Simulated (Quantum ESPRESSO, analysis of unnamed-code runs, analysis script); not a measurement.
**V_O in SnO2 (P4_2/mnm): levels and formation energies (Quantum ESPRESSO)**

Aim: transition levels and formation energies of V_O in SnO2 (P4_2/mnm), from a cell of 54 host atoms with 1 O taken out.

Program: Quantum ESPRESSO 7.5. Level of theory: Quantum ESPRESSO plane-wave DFT, PBEsol, GBRV 1.5 PBEsol potentials. Results are calculated unless marked as measured.

### Step 1. Starting point

The cell holds 53 atoms: 18 Sn and 35 O. Its edges and angles: a = 10.672 Å, b = 6.749 Å, c = 9.642 Å, α = 90.0°, β = 90.0°, γ = 108.4°. It derives from SnO2 (space group P4_2/mnm). Nearest the centre at fractional (0.667, 0.527, 0.500): Sn21 at 2.07 Å, Sn41 at 2.07 Å, Sn24 at 2.07 Å, O27 at 2.61 Å, O49 at 2.93 Å, O31 at 2.93 Å, O53 at 2.93 Å, O35 at 2.93 Å.

Coordinates:

```
CELL_PARAMETERS angstrom
9.54511 4.77255 0.00000
-4.77255 4.77255 0.00000
0.00000 0.00000 9.64163
ATOMIC_POSITIONS crystal
Sn 0.00000 0.50000 0.16667
Sn 0.33333 0.16667 0.16667
Sn 0.66667 0.83333 0.16667
Sn 0.00000 0.00000 0.00000
Sn 0.33333 0.66667 0.00000
Sn 0.66667 0.33333 0.00000
O 0.00000 0.80630 0.16667
O 0.33333 0.47297 0.16667
O 0.66667 0.13964 0.16667
O 0.00000 0.19370 0.16667
O 0.33333 0.86036 0.16667
O 0.66667 0.52703 0.16667
O 0.20420 0.10210 0.00000
O 0.53753 0.76877 0.00000
O 0.87087 0.43543 0.00000
O 0.12913 0.56457 0.00000
O 0.46247 0.23123 0.00000
O 0.79580 0.89790 0.00000
Sn 0.00000 0.50000 0.50000
Sn 0.33333 0.16667 0.50000
Sn 0.66667 0.83333 0.50000
Sn 0.00000 0.00000 0.33333
Sn 0.33333 0.66667 0.33333
Sn 0.66667 0.33333 0.33333
O 0.00000 0.80630 0.50000
O 0.33333 0.47297 0.50000
O 0.66667 0.13964 0.50000
O 0.00000 0.19370 0.50000
O 0.33333 0.86036 0.50000
O 0.20420 0.10210 0.33333
O 0.53753 0.76877 0.33333
O 0.87087 0.43543 0.33333
O 0.12913 0.56457 0.33333
O 0.46247 0.23123 0.33333
O 0.79580 0.89790 0.33333
Sn 0.00000 0.50000 0.83333
Sn 0.33333 0.16667 0.83333
Sn 0.66667 0.83333 0.83333
Sn 0.00000 0.00000 0.66667
Sn 0.33333 0.66667 0.66667
Sn 0.66667 0.33333 0.66667
O 0.00000 0.80630 0.83333
O 0.33333 0.47297 0.83333
O 0.66667 0.13964 0.83333
O 0.00000 0.19370 0.83333
O 0.33333 0.86036 0.83333
O 0.66667 0.52703 0.83333
O 0.20420 0.10210 0.66667
O 0.53753 0.76877 0.66667
O 0.87087 0.43543 0.66667
O 0.12913 0.56457 0.66667
O 0.46247 0.23123 0.66667
O 0.79580 0.89790 0.66667
```

Screening for the image-charge correction: ε∞ = (4.58, 4.58, 4.84) along x, y and z, ε0 = (13.34, 13.34, 10.15) along x, y and z, from a response run on this crystal (DFPT, PBEsol, ph.x of Quantum ESPRESSO) at that run's own cell.

The cell's shortest repeat is 6.7 Å.

### Step 2. Quantum ESPRESSO: the charge states

Each charge needs its own total energy at its own relaxed structure. These runs start from structures relaxed at a lower cutoff in the same cell. A uniform background keeps charged cells neutral.

Method: Quantum ESPRESSO plane-wave DFT, PBEsol, GBRV 1.5 PBEsol potentials. One state in full; the table below says how the others differ.

The input, pw.in:

```
&CONTROL
  calculation = 'relax'
  prefix = 'pwscf'
  outdir = './tmp'
  pseudo_dir = './pseudo'
  tprnfor = .true.
  disk_io = 'low'
  nstep = 70
  forc_conv_thr = 0.00097
  etot_conv_thr = 0.0001
/
&SYSTEM
  ibrav = 0
  nat = 53
  ntyp = 2
  ecutwfc = 40
  ecutrho = 324
  nbnd = 234
  occupations = 'fixed'
  tot_charge = 2
  nosym = .true.
/
&ELECTRONS
  conv_thr = 5d-08
  electron_maxstep = 100
  mixing_beta = 0.5
/
&IONS
  ion_dynamics = 'bfgs'
/
ATOMIC_SPECIES
Sn   118.7100 sn_pbesol_v1.4.uspp.F.UPF
O     15.9990 o_pbesol_v1.2.uspp.F.UPF
CELL_PARAMETERS angstrom
   9.5451098352    4.7725549176    0.0000000000
  -4.7725549176    4.7725549176    0.0000000000
   0.0000000000    0.0000000000    9.6416253861
ATOMIC_POSITIONS crystal
Sn    -0.0002359078    0.5010522236    0.1658759061
Sn     0.3329823745    0.1671268118    0.1658319832
[... 18 atom lines left out ...]
Sn     0.6663803810    0.8709567141    0.4999242100
[... 2 atom lines left out ...]
Sn     0.6663567074    0.3166034179    0.3166337156
[... 2 atom lines left out ...]
O      0.6668476906    0.1722471737    0.4995948885
[... 3 atom lines left out ...]
O      0.5403042632    0.7631805713    0.3385761501
O      0.8650037780    0.4414593202    0.3358163354
[... 1 atom line left out ...]
O      0.4676972114    0.2413145043    0.3357577148
O      0.7925931593    0.8900359868    0.3384707750
[... 5 atom lines left out ...]
Sn     0.6664289986    0.3161974607    0.6828774782
[... 7 atom lines left out ...]
O      0.5401354647    0.7643698107    0.6613250537
O      0.8649366495    0.4409611383    0.6641852547
[... 1 atom line left out ...]
O      0.4678045747    0.2406893954    0.6641687988
O      0.7926984984    0.8902242157    0.6612738645
K_POINTS crystal
1
0.25 0.25 0.25 1.0
```

The input, pp_potential.in:

```
&INPUTPP
  prefix = 'pwscf'
  outdir = './tmp'
  filplot = 'potential.dat'
  plot_num = 11
/
&PLOT
  nfile = 1
  filepp(1) = 'potential.dat'
  iflag = 3
  output_format = 6
  fileout = 'potential.cube'
/
```

Started as:

```
OMP_NUM_THREADS=1 mpirun -n 4 pw.x -in pw.in > pw.out
OMP_NUM_THREADS=1 mpirun -n 4 pp.x -in pp_potential.in > pp_potential.out
```

What it wrote:

```text
[shortened: banners, details of potentials and solvers, and blank lines are left out]
     one sub-group per band group will be used
     scalapack distributed-memory algorithm (size of sub-group:  2*  2 procs)
     bravais-lattice index     =            0
     lattice parameter (alat)  =      20.1667  a.u.
     unit-cell volume          =    4446.0053 (a.u.)^3
     number of atoms/cell      =           53
     number of atomic types    =            2
     number of electrons       =       460.00
     number of Kohn-Sham states=          234
     kinetic-energy cutoff     =      40.0000  Ry
     charge density cutoff     =     324.0000  Ry
     scf convergence threshold =      5.0E-08
     mixing beta               =       0.5000
     number of iterations used =            8  plain     mixing
     energy convergence thresh.=      1.0E-04
     force convergence thresh. =      9.7E-04
     Exchange-correlation= SLA  PW   PSX  PSC
                           (   1   4  10   8   0   0   0)
     nstep                     =           70
     crystal axes: (cart. coord. in units of alat)
               a(1) = (   0.894427   0.447214   0.000000 )
               a(2) = (  -0.447214   0.447214   0.000000 )
               a(3) = (   0.000000   0.000000   0.903471 )
     PseudoPot. # 1 for Sn read from file:
     sn_pbesol_v1.4.uspp.F.UPF
     Pseudo is Ultrasoft + core correction, Zval = 14.0
[...]
PseudoPot. # 2 for O  read from file:
     o_pbesol_v1.2.uspp.F.UPF
     Pseudo is Ultrasoft + core correction, Zval =  6.0
[...]
atomic species   valence    mass     pseudopotential
     Sn               14.00   118.71000     Sn( 1.00)
[...]
Total force =     0.004125     Total SCF correction =     0.000046
[...]
number of scf cycles    =   9
     number of bfgs steps    =   8
     energy             old  =   -3991.2650508802 Ry
     energy             new  =   -3991.2650977024 Ry
     CASE: energy            _new < energy            _old
     new trust radius        =       0.0050818260 bohr
[...]
ATOMIC_POSITIONS (crystal)
Sn              -0.0005122515        0.5015483809        0.1658800802
[...]
Self-consistent Calculation
     iteration #  1     ecut=    40.00 Ry     beta= 0.50
     total energy              =   -3991.26512251 Ry
     estimated scf accuracy    <       0.00001836 Ry
     iteration #  2     ecut=    40.00 Ry     beta= 0.50
[...]
total energy              =   -3991.26512505 Ry
     estimated scf accuracy    <          3.7E-09 Ry
     iteration #  8     ecut=    40.00 Ry     beta= 0.50
[...]
k = 0.0000 0.5590 0.2767 ( 18993 PWs)   bands (ev):
   -12.6082 -12.3164 -12.2417 -12.1481 -12.1264 -12.0796 -11.8496 -11.7530
[...]
highest occupied, lowest unoccupied level (ev):     8.7359   10.8122
!    total energy              =   -3991.26512505 Ry
     estimated scf accuracy    <          3.6E-10 Ry
[...]
convergence has been achieved in   8 iterations
     Forces acting on atoms (cartesian axes, Ry/au):
     atom    1 type  1   force =     0.00012061    0.00033509   -0.00012002
[...]
Total force =     0.003666     Total SCF correction =     0.000084
[...]
bfgs converged in  10 scf cycles and   9 bfgs steps
[...]
End of BFGS Geometry Optimization
     Final energy             =   -3991.2651250525 Ry
[...]
ATOMIC_POSITIONS (crystal)
Sn              -0.0005122515        0.5015483809        0.1658800802
[...]
JOB DONE.
```

Wall time 17 min (4 MPI ranks of Arm Neoverse V1, shared host); peak memory 2.4 GiB; 69 min of CPU time.

The runs, on 4 MPI ranks of Arm Neoverse V1, shared host:

| charge | moment held (μB) | k-points | occupations | outcome | force calls | largest force component (eV/Å) | time |
| --- | --- | --- | --- | --- | --- | --- | --- |
| +2 | no spin | one point at (¼, ¼, ¼) | fixed | converged | 10 | 0.021 | 17 min |
| 0 | no spin | one point at (¼, ¼, ¼) | fixed | converged | 3 | 0.024 | 5.2 min |
| +1 | 1 | one point at (¼, ¼, ¼) | fixed | converged | 3 | 0.019 | 9.4 min |

### Step 3. Corrections and levels

A charged cell interacts with its periodic copies and the background. The energy of a point charge, screened by the host's static dielectric constant, removes the leading part. The potential at far atoms (Gaussian weight of 0.7 Å), less the host's and less the model's, gives a shift, which enters times the charge.

The host is the defect-free supercell at the same k-points; band edges come from the unit cell, dense mesh. Chemical potentials: O (O2 molecule) and Sn (alpha-Sn (diamond)), in the same program.

Quantum ESPRESSO, by state, in eV:

| charge | moment (μB) | energy over the host, electrons at the valence top | point-charge term | shift at far sites | its spread | correction |
| --- | --- | --- | --- | --- | --- | --- |
| +2 | 0 | 438.031 | 0.715 | -0.137 | 0.218 | 0.442 |
| 0 | 0 | 440.626 | 0.000 | -0.103 | 0.049 | 0.000 |
| +1 | 1 | 439.450 | 0.179 | -0.123 | 0.101 | 0.055 |

Potentials at atomic sites for charge +2, some of the atoms:

| atom | distance from the model charge, at the starting site (Å) | potential less the host's (eV) | point-charge model (eV) |
| --- | --- | --- | --- |
| Sn41 | 2.268 | -0.755 | -0.319 |
| O27 | 2.403 | -1.651 | -0.441 |
| O31 | 2.834 | -0.150 | -0.185 |
| O52 | 2.837 | -0.105 | -0.148 |
| O47 | 3.232 | -0.780 | 0.024 |
| O26 | 3.483 | -0.003 | -0.044 |
| Sn38 | 3.782 | -0.159 | 0.064 |
| O9 | 4.249 | -0.869 | 0.085 |
| Sn40 | 4.285 | 0.085 | 0.071 |
| O7 | 4.706 | 0.086 | 0.175 |
| O28 | 4.723 | 0.041 | 0.019 |
| Sn1 | 4.838 | 0.084 | 0.180 |
| Sn6 | 5.010 | -0.340 | 0.159 |
| O30 | 5.097 | -0.036 | 0.130 |
| O14 | 5.378 | -0.003 | 0.179 |
| O45 | 5.702 | 0.157 | 0.187 |
| O11 | 5.707 | 0.152 | 0.187 |
| O16 | 6.842 | 0.118 | 0.255 |

Levels between the charges obtained, the lowest state of each, in eV from the valence top:

| level | corrected | uncorrected |
| --- | --- | --- |
| (+2/+1) | 1.033 | 1.419 |
| (+1/0) | 1.121 | 1.176 |

Limit set by the element alone; other compounds of these elements are not counted. Chemical potentials from the elements' reference states: O 0.00 eV, Sn -5.26 eV. Formation energies (O-rich), with the Fermi level at the valence top and at the conduction bottom (gap 0.90 eV):

| charge | at valence top (eV) | at conduction bottom (eV) | correction included (eV) |
| --- | --- | --- | --- |
| +2 | 2.02 | 3.83 | 0.44 |
| +1 | 3.06 | 3.96 | 0.06 |
| 0 | 4.18 | 4.18 | 0.00 |

```json
{"Fermi level (eV)": "0.00", "lowest formation energy (eV)": "2.02"}
{"Fermi level (eV)": "0.08", "lowest formation energy (eV)": "2.19"}
{"Fermi level (eV)": "0.16", "lowest formation energy (eV)": "2.35"}
{"Fermi level (eV)": "0.25", "lowest formation energy (eV)": "2.52"}
{"Fermi level (eV)": "0.33", "lowest formation energy (eV)": "2.68"}
{"Fermi level (eV)": "0.41", "lowest formation energy (eV)": "2.84"}
{"Fermi level (eV)": "0.49", "lowest formation energy (eV)": "3.01"}
{"Fermi level (eV)": "0.58", "lowest formation energy (eV)": "3.17"}
{"Fermi level (eV)": "0.66", "lowest formation energy (eV)": "3.34"}
{"Fermi level (eV)": "0.74", "lowest formation energy (eV)": "3.50"}
{"Fermi level (eV)": "0.82", "lowest formation energy (eV)": "3.67"}
{"Fermi level (eV)": "0.90", "lowest formation energy (eV)": "3.83"}
```

Limit set by the element alone; other compounds of these elements are not counted. Chemical potentials from the elements' reference states: Sn 0.00 eV, O -2.63 eV. Formation energies (Sn-rich), with the Fermi level at the valence top and at the conduction bottom (gap 0.90 eV):

| charge | at valence top (eV) | at conduction bottom (eV) | correction included (eV) |
| --- | --- | --- | --- |
| +2 | -0.61 | 1.20 | 0.44 |
| +1 | 0.42 | 1.33 | 0.06 |
| 0 | 1.54 | 1.54 | 0.00 |

| Fermi level (eV) | lowest formation energy (eV) |
| --- | --- |
| 0.00 | -0.61 |
| 0.08 | -0.44 |
| 0.16 | -0.28 |
| 0.25 | -0.12 |
| 0.33 | 0.05 |
| 0.41 | 0.21 |
| 0.49 | 0.38 |
| 0.58 | 0.54 |
| 0.66 | 0.71 |
| 0.74 | 0.87 |
| 0.82 | 1.04 |
| 0.90 | 1.20 |

### Step 4. Summary of results

| Quantity | Value |
| --- | --- |
| gap of the host | 0.90 eV |
| formation energy at charge plus 2, Fermi level at the valence top, the exchanged atoms from their elements | 2.02 eV |

With Quantum ESPRESSO, V_O has no stable level inside the gap between charges 0 and +2 (the lowest state changes at (+2/+1) 1.03 and (+1/0) 1.12 eV), in a gap of 0.90 eV. The largest correction, 0.442 eV at charge +2, is 0.715 eV from the point charge and -0.273 eV from the shift. Of the steps between neighbouring charges, (+2/+1) (1.03 eV) and (+1/0) (1.12 eV) lie outside the gap. Where such a step puts a carrier into a host band, it costs more at these k-points than at the band edge (no band-filling term is applied), and its value means little; where the carrier stays bound, the too small gap or a large relaxation puts the step outside. At charge 0 the highest filled level, taken at these k-points, reaches the height of the host's conduction bottom or passes it, so a bound state there is at best a resonance with the band. The potential shift scatters over the far sites; times the charge that is up to 0.44 eV, a measure of how far the corrections hold. Under Sn-rich conditions the lowest formation energy of the charges run is negative for Fermi levels from 0.00 to 0.30 eV. The elemental reference is the O2 molecule, taken at 0 K, with no correction of the binding and no zero-point energy. Keep in mind: one k-point off the zone centre stands for the whole zone; periodic copies of the defect are only 6.7 Å apart; the host was not tested for a distortion of lower energy; PBEsol makes the gap too small and tends to spread out bound carriers; spin–orbit coupling, which can matter with heavy atoms, is left out.

[Logs are printed without paths, hosts, clocks, repeated set-up lines and the standing remarks that a program may print on its own settings, such as how far it seeks lower states.]

[Hosts, paths, dates, database ids (printed as entryN), source tags and the programs' standing remarks are cut or masked in the printed files.]

[Where a table of states has a column of steps, it counts the stored structures, which are thinned; the runs took as many ionic steps or more.]

[For some hosts the program warned that the k-mesh of the response run may be too coarse for force constants and the static dielectric constant; such warnings are not shown here.]
